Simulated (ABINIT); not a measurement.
Planning a run of ABINIT 10.8.3 on BaF2 (Frankdicksonite). The input:

```
acell 3*1.0 Angstrom
rprim 
  0.000000000000 3.100050000000 3.100050000000
  3.100050000000 0.000000000000 3.100050000000
  3.100050000000 3.100050000000 0.000000000000
ntypat 2
znucl 56 9
natom 3
typat 1 2 2
xred 
  0.000000000000 0.000000000000 0.000000000000
  0.250000000000 0.250000000000 0.250000000000
  0.750000000000 0.750000000000 0.750000000000
pp_dirpath "pseudos"
pseudos "Ba.upf, F.upf"
ecut 36
ngkpt 4 4 4
nshiftk 1
shiftk 0 0 0
kptopt 1
chksymbreak 0
istwfk *1
occopt 1
irdwfk 1
optdriver 4
nband 67
gwcalctyp 10
ecutsigx 36
symsigma 1
nkptgw 8
kptgw 
  0.0000000000 0.0000000000 0.0000000000
  0.2500000000 0.0000000000 0.0000000000
  0.5000000000 0.0000000000 0.0000000000
  0.2500000000 0.2500000000 0.0000000000
  0.5000000000 0.2500000000 0.0000000000
  -0.2500000000 0.2500000000 0.0000000000
  0.5000000000 0.5000000000 0.0000000000
  -0.2500000000 0.5000000000 0.2500000000
bdgw 
  4 18
  4 18
  4 18
  4 18
  4 18
  4 18
  4 18
  4 18
ecuteps 3.9
irdscr 1
ppmodel 1
indata_prefix "in"
outdata_prefix "out"
tmpdata_prefix "tmp"
```

```sh
OMP_NUM_THREADS=1 mpirun -n 4 abinit run.abi > log
```

Question: Estimate wall time and host memory on 4 MPI ranks of Arm Neoverse V2, shared host.

It took 63 s; on shared hardware allow 31 s to 2.1 min. Peak host memory was 1.4 GiB.

[Paths, hosts, dates, memory and timing lines, banners, echoed tables and standing remarks are left out of the program output.]

[Logs are printed without paths, hosts, clocks, repeated set-up lines and the standing remarks that a program may print on its own settings, such as how far it seeks lower states.]

[Runs of the session that timed out or met a known fault of the program may be left out.]

[Hosts, paths, dates, database ids (printed as entryN), source tags and the programs' standing remarks are cut or masked in the printed files.]

[G0W0 gaps are taken among the corrected bands and points alone; a level outside them can change the order at an edge.]

[Where the unnamed code stands beside ABINIT at settings called matched, ABINIT's density can come from a denser mesh and the files from another edition; pairs whose starting gaps differed by over 0.03 eV were left out, so agreement reads better than it is.]
